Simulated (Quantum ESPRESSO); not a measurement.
# The valence band of RbClO3 as photoemission sees it, part 8 of 14

Wanted: projected DOS of RbClO3, weighted into photoemission and X-ray emission spectra, at several levels of theory.

Quantum ESPRESSO 7.5; DFT, PBEsol, plane waves, ultrasoft GBRV pseudopotentials, scalar-relativistic (the session's first sound run).

So far. Step 5 (The base run: bands): On this path the gap is direct, 5.37 eV, with the valence top at T and the conduction bottom at T. Step 6 (With spin–orbit coupling: self-consistent run): The run ends at a pressure of 2.12 GPa, with forces up to 1.1 eV/Å.

## (9) With spin–orbit coupling: bands

Level of this step: DFT, PBEsol, plane waves, norm-conserving PseudoDojo pseudopotentials, with spin-orbit coupling (Quantum ESPRESSO).

The bands are solved at chosen points on the fixed potential.

bands.in reads:

```
&control
  calculation = 'bands'
  prefix = 'pes'
  outdir = './tmp'
  pseudo_dir = './pp'
  verbosity = 'high'
/
&system
  ibrav = 0
  nat = 5
  ntyp = 3
  ecutwfc = 84.0
  ecutrho = 336.0
  occupations = 'smearing'
  nbnd = 62
  smearing = 'fd'
  degauss = 0.00147
  noncolin = .true.
  lspinorb = .true.
/
&electrons
  conv_thr = 3e-08
  mixing_beta = 0.5
  electron_maxstep = 120
  diago_full_acc = .true.
/
ATOMIC_SPECIES
Rb 85.4678 Rb.upf
Cl 35.4500 Cl.upf
O 15.9990 O.upf
CELL_PARAMETERS angstrom
 3.046000000 1.758608920 2.724333333
 -3.046000000 1.758608920 2.724333333
 0.000000000 -3.517217840 2.724333333
ATOMIC_POSITIONS crystal
Rb 0.000000000 0.000000000 0.000000000
Cl 0.466800000 0.466800000 0.466800000
O 0.138900000 0.527700000 0.527700000
O 0.527700000 0.527700000 0.138900000
O 0.527700000 0.138900000 0.527700000
K_POINTS crystal
87
 0.00000000 0.00000000 0.00000000 1
 0.04166667 0.04166667 0.04166667 1
 0.08333333 0.08333333 0.08333333 1
 0.12500000 0.12500000 0.12500000 1
 0.16666667 0.16666667 0.16666667 1
 0.20833333 0.20833333 0.20833333 1
 ! [... 79 more points ...]
 0.04166667 0.00000000 0.04166667 1
 0.00000000 0.00000000 0.00000000 1
```

Launch:

```
OMP_NUM_THREADS=1 mpirun -n 4 pw.x -nk 4 -in bands.in > bands.out
```

Log:

```text
[banner, memory and clock lines left out]
Program PWSCF v.7.5 starts

          URL

     Atomic positions and unit cell read from directory:
     ./tmp/pes.save/

     Message from routine setup:
     using ibrav=0 with symmetry is DISCOURAGED, use correct ibrav instead

     G-vector sticks info

     bravais-lattice index     =            0
     lattice parameter (alat)  =       8.4072  a.u.
     unit-cell volume          =     590.8909 (a.u.)^3
     number of atoms/cell      =            5
     number of atomic types    =            3
     number of electrons       =        34.00
     number of Kohn-Sham states=           62
     kinetic-energy cutoff     =      84.0000  Ry
     charge density cutoff     =     336.0000  Ry
     Exchange-correlation= PBESOL
                           (   1   4  10   8   0   0   0)
     Non magnetic calculation with spin-orbit

     celldm(1)=   8.407224  celldm(2)=   0.000000  celldm(3)=   0.000000
     celldm(4)=   0.000000  celldm(5)=   0.000000  celldm(6)=   0.000000

     crystal axes: (cart. coord. in units of alat)
               a(1) = (   0.684662   0.395290   0.612360 )
               a(2) = (  -0.684662   0.395290   0.612360 )
               a(3) = (   0.000000  -0.790579   0.612360 )

     reciprocal axes: (cart. coord. in units 2 pi/alat)
               b(1) = (  0.730288  0.421632  0.544343 )
               b(2) = ( -0.730288  0.421632  0.544343 )
               b(3) = (  0.000000 -0.843263  0.544343 )

     PseudoPot. # 1 for Rb read from file:
     ./pp/Rb.upf
     Pseudo is Norm-conserving + core correction, Zval =  9.0
     Generated using ONCVPSP code by D. R. Hamann
     Using radial grid of 2280 points, 10 beta functions with:
                l(1) =   0
                l(2) =   0
                l(3) =   1
                l(4) =   1
                l(5) =   1
                l(6) =   1
                l(7) =   2
                l(8) =   2
                l(9) =   2
               l(10) =   2

     PseudoPot. # 2 for Cl read from file:
     ./pp/Cl.upf
     Pseudo is Norm-conserving + core correction, Zval =  7.0
     Generated using ONCVPSP code by D. R. Hamann
     Using radial grid of 1028 points, 10 beta functions with:
                l(1) =   0
                l(2) =   0
                l(3) =   1
                l(4) =   1
                l(5) =   1
                l(6) =   1
[...]
PseudoPot. # 3 for O  read from file:
     ./pp/O.upf
     Pseudo is Norm-conserving + core correction, Zval =  6.0
     Generated using ONCVPSP code by D. R. Hamann
     Using radial grid of  936 points,  8 beta functions with:
                l(1) =   0
                l(2) =   0
                l(3) =   1
                l(4) =   1
                l(5) =   1
                l(6) =   1
                l(7) =   2
                l(8) =   2

     atomic species   valence    mass     pseudopotential
     Rb                9.00    85.46780     Rb( 1.00)
     Cl                7.00    35.45000     Cl( 1.00)
     O                 6.00    15.99900     O ( 1.00)

      6 Sym. Ops. (no inversion) found

                                    s                        frac. trans.

      isym =  1     identity

 cryst.   s( 1) = (     1          0          0      )
                  (     0          1          0      )
                  (     0          0          1      )

 cart.    s( 1) = (  1.0000000 -0.0000000  0.0000000 )
                  ( -0.0000000  1.0000000 -0.0000000 )
                  ( -0.0000000 -0.0000000  1.0000000 )

      isym =  2     120 deg rotation - cryst. axis [0,0,1]

 cryst.   s( 2) = (     0          1          0      )
                  (     0          0          1      )
                  (     1          0          0      )

 cart.    s( 2) = ( -0.5000000 -0.8660254  0.0000000 )
                  (  0.8660254 -0.5000000 -0.0000000 )
                  (  0.0000000  0.0000000  1.0000000 )

      isym =  3     120 deg rotation - cryst. axis [0,0,-1]

 cryst.   s( 3) = (     0          0          1      )
                  (     1          0          0      )
                  (     0          1          0      )

 cart.    s( 3) = ( -0.5000000  0.8660254  0.0000000 )
                  ( -0.8660254 -0.5000000 -0.0000000 )
                  (  0.0000000  0.0000000  1.0000000 )

      isym =  4     inv. 180 deg rotation - cart. axis [1,0,0]

 cryst.   s( 4) = (     0          1          0      )
                  (     1          0          0      )
                  (     0          0          1      )

 cart.    s( 4) = ( -1.0000000 -0.0000000  0.0000000 )
                  (  0.0000000  1.0000000 -0.0000000 )
                  (  0.0000000 -0.0000000  1.0000000 )

      isym =  5     inv. 180 deg rotation - cryst. axis [0,1,0]

 cryst.   s( 5) = (     1          0          0      )
                  (     0          0          1      )
                  (     0          1          0      )

 cart.    s( 5) = (  0.5000000  0.8660254  0.0000000 )
                  (  0.8660254 -0.5000000 -0.0000000 )
                  ( -0.0000000  0.0000000  1.0000000 )

      isym =  6     inv. 180 deg rotation - cryst. axis [1,1,0]

 cryst.   s( 6) = (     0          0          1      )
                  (     0          1          0      )
                  (     1          0          0      )

 cart.    s( 6) = (  0.5000000 -0.8660254  0.0000000 )
                  ( -0.8660254 -0.5000000 -0.0000000 )
                  (  0.0000000  0.0000000  1.0000000 )

   Cartesian axes

     site n.     atom                  positions (alat units)
         1        Rb     tau(   1) = (   0.0000000   0.0000000   0.0000000  )
         2        Cl     tau(   2) = (  -0.0000000  -0.0000000   0.8575483  )
         3        O      tau(   3) = (  -0.2661965  -0.1536886   0.7313410  )
         4        O      tau(   4) = (  -0.0000000   0.3073773   0.7313410  )
         5        O      tau(   5) = (   0.2661965  -0.1536886   0.7313410  )

   Crystallographic axes

     site n.     atom                  positions (cryst. coord.)
         1        Rb     tau(   1) = (  0.0000000  0.0000000  0.0000000  )
         2        Cl     tau(   2) = (  0.4668000  0.4668000  0.4668000  )
         3        O      tau(   3) = (  0.1389000  0.5277000  0.5277000  )
         4        O      tau(   4) = (  0.5277000  0.5277000  0.1389000  )
         5        O      tau(   5) = (  0.5277000  0.1389000  0.5277000  )

     number of k points=    87  Fermi-Dirac smearing, width (Ry)=  0.0015
                       cart. coord. in units 2pi/alat
        k(    1) = (   0.0000000   0.0000000   0.0000000), wk =   0.0114943
        k(    2) = (   0.0000000   0.0000000   0.0680428), wk =   0.0114943
[...]
Dynamical RAM for      wfcinit/wfcrot:      21.89 MB

     The potential is recalculated from file :
     ./tmp/pes.save/charge-density

     Starting wfcs are   42 randomized atomic wfcs +   20 random wfcs

     Band Structure Calculation
     Davidson diagonalization with overlap

     Computing kpt #:     1  of    22 on this pool

     Computing kpt #:     2  of    22 on this pool

     Computing kpt #:     3  of    22 on this pool

     Computing kpt #:     4  of    22 on this pool

     Computing kpt #:     5  of    22 on this pool

     Computing kpt #:     6  of    22 on this pool

     Computing kpt #:     7  of    22 on this pool

     Computing kpt #:     8  of    22 on this pool

     Computing kpt #:     9  of    22 on this pool

     Computing kpt #:    10  of    22 on this pool

     Computing kpt #:    11  of    22 on this pool

     Computing kpt #:    12  of    22 on this pool

     Computing kpt #:    13  of    22 on this pool

     Computing kpt #:    14  of    22 on this pool

     Computing kpt #:    15  of    22 on this pool

     Computing kpt #:    16  of    22 on this pool

     Computing kpt #:    17  of    22 on this pool

     Computing kpt #:    18  of    22 on this pool

     Computing kpt #:    19  of    22 on this pool

     Computing kpt #:    20  of    22 on this pool

     Computing kpt #:    21  of    22 on this pool

     Computing kpt #:    22  of    22 on this pool

     ethr =  8.82E-11,  avg # of iterations = 57.9

     End of band structure calculation

          k = 0.0000 0.0000 0.0000 (  7725 PWs)   bands (ev):

   -21.5829 -21.5829 -21.0486 -21.0486 -16.1235 -16.1235 -16.1052 -16.1052
    -7.1658  -7.1658  -5.8215  -5.8215  -5.0096  -5.0096  -4.9587  -4.9587
    -4.0081  -4.0081  -3.7670  -3.7670  -3.7356  -3.7356   0.4892   0.4892
     0.5012   0.5012   1.4997   1.4997   1.5230   1.5230   2.4845   2.4845
     2.4915   2.4915   9.0305   9.0305  10.3732  10.3732  10.4154  10.4154
    10.8587  10.8587  10.8597  10.8597  11.0258  11.0258  13.5046  13.5046
    13.5182  13.5182  13.8151  13.8151  15.6850  15.6850  16.0673  16.0673
    16.1207  16.1207  18.2449  18.2449  18.2730  18.2730

          k = 0.0000 0.0000 0.0680 (  7662 PWs)   bands (ev):

   -21.5803 -21.5803 -21.0497 -21.0497 -16.1251 -16.1251 -16.1068 -16.1068
    -7.1823  -7.1823  -5.8212  -5.8212  -5.0049  -5.0049  -4.9629  -4.9628
    -4.0037  -4.0037  -3.7561  -3.7561  -3.7236  -3.7235   0.4794   0.4794
     0.4916   0.4917   1.5026   1.5026   1.5255   1.5258   2.4900   2.4900
     2.4963   2.4963   9.0562   9.0562  10.3334  10.3334  10.3746  10.3760
    10.8917  10.8917  10.8931  10.8942  11.0268  11.0268  13.5188  13.5214
    13.5337  13.5337  13.7829  13.7829  15.6020  15.6020  16.0709  16.0709
    16.1251  16.1270  18.3050  18.3050  18.3314  18.3340

          k = 0.0000 0.0000 0.1361 (  7653 PWs)   bands (ev):

   -21.5725 -21.5725 -21.0525 -21.0525 -16.1300 -16.1300 -16.1117 -16.1117
    -7.2294  -7.2294  -5.8213  -5.8213  -4.9923  -4.9923  -4.9750  -4.9749
[...]
16.1463  16.1492  18.4795  18.4795  18.5037  18.5084

          k = 0.0000 0.0000 0.2041 (  7695 PWs)   bands (ev):

[...]
16.1971  16.1999  18.7516  18.7516  18.7734  18.7794

          k = 0.0000 0.0000 0.2722 (  7674 PWs)   bands (ev):

[...]
16.2860  16.2877  19.0800  19.0800  19.1005  19.1078

          k =-0.0000 0.0000 0.3402 (  7671 PWs)   bands (ev):

[...]
16.4051  16.4054  19.1609  19.1609  19.2051  19.2143

          k = 0.0000 0.0000 0.4083 (  7683 PWs)   bands (ev):

[...]
16.5230  16.5236  18.4572  18.4572  18.8781  18.8781

          k =-0.0000-0.0000 0.4763 (  7668 PWs)   bands (ev):

[...]
16.5841  16.5851  17.5707  17.5707  18.5812  18.5812

          k = 0.0000 0.0000 0.5443 (  7704 PWs)   bands (ev):

[...]
16.5150  16.5162  16.8321  16.8321  18.3944  18.3944

          k = 0.0000 0.0000 0.6124 (  7671 PWs)   bands (ev):

[...]
16.2761  16.2781  16.3048  16.3048  18.3444  18.3444

          k =-0.0000 0.0000 0.6804 (  7695 PWs)   bands (ev):

[...]
15.9014  15.9048  15.9359  15.9359  18.3833  18.3833

          k = 0.0000 0.0000 0.7485 (  7677 PWs)   bands (ev):

[...]
15.4510  15.4559  15.6885  15.6885  18.4404  18.4404

          k = 0.0000 0.0000 0.8165 (  7654 PWs)   bands (ev):

[...]
15.0631  15.0631  15.5982  15.5982  18.4654  18.4654

          k = 0.0068 0.0000 0.8165 (  7662 PWs)   bands (ev):

[...]
15.0670  15.0685  15.5980  15.6021  18.4653  18.4655

          k = 0.0135 0.0000 0.8165 (  7660 PWs)   bands (ev):

[...]
15.0768  15.0852  15.6017  15.6097  18.4651  18.4655

          k = 0.0203 0.0000 0.8165 (  7658 PWs)   bands (ev):

[...]
15.0915  15.1097  15.6093  15.6211  18.4648  18.4654

          k = 0.0270 0.0000 0.8165 (  7662 PWs)   bands (ev):

[...]
k = 0.0338 0.0000 0.8165 (  7670 PWs)   bands (ev):

[...]
k = 0.0406 0.0000 0.8165 (  7676 PWs)   bands (ev):

[...]
k = 0.0811-0.0000 0.8165 (  7684 PWs)   bands (ev):

[...]
k = 0.6897-0.3514 0.2722 (  7684 PWs)   bands (ev):

[...]
k = 0.6627-0.3045 0.2722 (  7678 PWs)   bands (ev):

[...]
k = 0.6356-0.2577 0.2722 (  7676 PWs)   bands (ev):

[...]
k = 0.6086-0.2108 0.2722 (  7670 PWs)   bands (ev):

[...]
k = 0.5815-0.1640 0.2722 (  7680 PWs)   bands (ev):

[...]
k = 0.5545-0.1171 0.2722 (  7676 PWs)   bands (ev):

[...]
k = 0.5274-0.0703 0.2722 (  7664 PWs)   bands (ev):

[...]
k = 0.5004-0.0234 0.2722 (  7672 PWs)   bands (ev):

[...]
k = 0.1826 0.1054 0.1361 (  7678 PWs)   bands (ev):

[...]
k = 0.1521 0.0878 0.1134 (  7681 PWs)   bands (ev):

[...]
k = 0.1217 0.0703 0.0907 (  7681 PWs)   bands (ev):

[...]
k = 0.0913 0.0527 0.0680 (  7672 PWs)   bands (ev):

[...]
16.2302  16.2303  18.1073  18.1218  18.3217  18.3244

          k = 0.0609 0.0351 0.0454 (  7686 PWs)   bands (ev):

[...]
16.1641  16.1644  18.1688  18.1818  18.2913  18.2940

          k = 0.0304 0.0176 0.0227 (  7690 PWs)   bands (ev):

[...]
16.1294  16.1299  18.2232  18.2330  18.2709  18.2735

          k = 0.0000 0.0000 0.0000 (  7725 PWs)   bands (ev):

[...]
16.1207  16.1207  18.2449  18.2449  18.2730  18.2730

          k = 0.0575 0.0000-0.0000 (  7687 PWs)   bands (ev):

[...]
16.1366  16.1469  18.1666  18.1797  18.2675  18.2704

          k = 0.1150-0.0000-0.0000 (  7679 PWs)   bands (ev):

[...]
16.2057  16.2452  17.9976  18.0120  18.2959  18.2994

          k = 0.1724 0.0000-0.0000 (  7669 PWs)   bands (ev):

[...]
16.3631  16.4118  17.8176  17.8300  18.3580  18.3603

          k = 0.2299 0.0000 0.0000 (  7683 PWs)   bands (ev):

   -21.5463 -21.5462 -21.0728 -21.0727 -16.1425 -16.1397 -16.1185 -16.1157
    -7.2796  -7.2752  -5.8708  -5.7813  -5.1579  -5.0132  -4.9232  -4.8985
    -4.0259  -3.9193  -3.7089  -3.6910  -3.5261  -3.4975   0.3276   0.3349
     0.4299   0.4323   1.3563   1.3591   1.5071   1.5086   2.4553   2.4575
     2.6382   2.6529   9.5120   9.5335  10.1093  10.1221  10.2422  10.2464
    11.0083  11.0149  11.3325  11.3343  11.3548  11.3601  12.8567  12.8625
    13.4012  13.4153  13.9380  13.9595  15.5288  15.5516  16.1743  16.2231
    16.5572  16.6096  17.6606  17.6691  18.4551  18.4569

          k = 0.2874-0.0000 0.0000 (  7685 PWs)   bands (ev):

   -21.5298 -21.5297 -21.0825 -21.0824 -16.1532 -16.1495 -16.1237 -16.1199
[... further rows ...]
```

Run time: 3.6 min. Hardware: 4 MPI ranks of AMD EPYC 9R14 (Zen 4), shared host.

Numbers from this step:

- gap on the path: 5.330 eV
- least direct gap on the path: 5.330 eV
- valence top on path: 4.00e-4 eV

Electronic bands along the path, in eV, zero at the valence-band maximum; v1 is the highest filled band, c1 the lowest empty one:

| point | v4 | v3 | v2 | v1 | c1 | c2 | c3 | c4 |
| --- | --- | --- | --- | --- | --- | --- | --- | --- |
| Γ | -0.62 | -0.62 | -0.61 | -0.61 | 5.93 | 5.93 | 7.27 | 7.27 |
| halfway | -0.47 | -0.47 | -0.42 | -0.42 | 6.24 | 6.24 | 6.28 | 6.28 |
| T | -0.33 | -0.33 | 0.00 | 0.00 | 5.33 | 5.33 | 5.37 | 5.37 |
| halfway | -0.33 | -0.33 | 0.00 | 0.00 | 5.34 | 5.34 | 5.37 | 5.37 |
| H2 | -0.34 | -0.34 | -0.01 | -0.01 | 5.36 | 5.37 | 5.40 | 5.40 |
| jump to H0 | -0.34 | -0.34 | -0.01 | -0.01 | 5.36 | 5.37 | 5.40 | 5.40 |
| halfway | -0.55 | -0.55 | -0.20 | -0.19 | 5.81 | 5.82 | 6.26 | 6.28 |
| L | -0.68 | -0.68 | -0.41 | -0.41 | 6.07 | 6.07 | 7.21 | 7.21 |
| halfway | -0.64 | -0.64 | -0.49 | -0.48 | 6.38 | 6.41 | 6.86 | 6.87 |
| Γ | -0.62 | -0.62 | -0.61 | -0.61 | 5.93 | 5.93 | 7.27 | 7.27 |
| halfway | -0.65 | -0.65 | -0.36 | -0.35 | 6.38 | 6.41 | 6.86 | 6.88 |
| S0 | -0.50 | -0.50 | -0.24 | -0.23 | 5.72 | 5.73 | 5.90 | 5.90 |
| jump to S2 | -0.50 | -0.50 | -0.24 | -0.23 | 5.72 | 5.73 | 5.90 | 5.90 |
| halfway | -0.49 | -0.49 | -0.24 | -0.24 | 5.72 | 5.72 | 5.88 | 5.89 |
| F | -0.49 | -0.49 | -0.24 | -0.24 | 5.72 | 5.72 | 5.88 | 5.88 |
| halfway | -0.57 | -0.57 | -0.43 | -0.42 | 6.36 | 6.39 | 6.47 | 6.47 |
| Γ | -0.62 | -0.62 | -0.61 | -0.61 | 5.93 | 5.93 | 7.27 | 7.27 |

Side by side:

| quantity | this run | base run | difference |
| --- | --- | --- | --- |
| gap on the path (eV) | 5.3297 | 5.3699 | -0.0402 |
| least direct gap on the path (eV) | 5.3298 | 5.3699 | -0.0401 |

One result that differs is the gap on the path, 5.33 eV against 5.37 eV.

(Continued in part 9 of 14.)

[Logs are printed without paths, hosts, clocks, repeated set-up lines and the standing remarks that a program may print on its own settings, such as how far it seeks lower states.]

[Hosts, paths, dates, database ids (printed as entryN), source tags and the programs' standing remarks are cut or masked in the printed files.]

[Maps of the electrostatic potential energy from the unnamed code leave out the sawtooth potential of an applied field or a dipole correction, so their vacuum need not be flat; work functions include it.]

[Peak lists hold at most the 14 tallest peaks of each spectrum; further lines can be left out.]
